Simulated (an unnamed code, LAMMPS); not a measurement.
**What do other settings change for Li+ BF4- in diglyme and 1,3-dioxolane at 400 K (200 atoms)?**

Density of this cell: 1.14 g/cm³. The cell holds 200 atoms: 45 C, 25 O, 100 H, 5 B, 20 F and 5 Li. Cell: a = 13.001 Å, b = 13.001 Å, c = 13.001 Å, α = 90.0°, β = 90.0°, γ = 90.0°. 5 diglyme, 5 1,3-dioxolane, 5 Li+, 5 BF4- placed at random, at 1.14 g/cm³; overlaps pushed apart, then 10 ps at 550 K with stiff harmonic cages for PF6 and BF4 with UFF radii; Joung-Cheatham ions (J. Phys. Chem. B 112, 9020 (2008)); MMFF94 bonds, angles, torsions, charges and radii (Halgren, J. Comput. Chem. 17, 490 (1996)) in harmonic and 12-6 forms; charges of ions scaled by 0.8. Snapshot after 30 ps at 400 K and fixed volume.

Geometry: as in the input.

Reference run: Kohn-Sham DFT, PBE+D3(BJ), PAW (set soft_2), plane waves (unnamed code), cutoff 420 eV, Γ point, fixed occupations.

| Quantity | Value |
| --- | --- |
| r.m.s. force component | 1.064 eV/Å |
| pressure | 1.505 GPa |
| gap (highest filled to lowest empty level) | 4.253 eV |
| SCF cycles | 10 |
| time | 53 s on 4 threads of Arm Neoverse V1, shared host |

Variants, in no order:
A. functional BLYP+D3(BJ)
B. charge +1 (smearing 0.025 eV, spin polarised)
C. k-mesh 2×2×2

**Question.** Rank the variants by how far their forces lie from the reference's, least first.

C, B, A.

| variant | Δ force, r.m.s. (meV/Å) | share of r.m.s. force (%) |
| --- | --- | --- |
| C. k-mesh 2×2×2 | 0.225 | 0.0212 |
| B. charge +1 (smearing 0.025 eV, spin polarised) | 71.8 | 6.75 |
| A. functional BLYP+D3(BJ) | 151 | 14.2 |

[Hosts, paths, dates, database ids (printed as entryN), source tags and the programs' standing remarks are cut or masked in the printed files.]

[The MMFF94 radii named for the starting cell were scaled by 0.96; in molecules described by MMFF94, hydrogen bound to N, O or S took a small fixed 12-6 site in their place.]
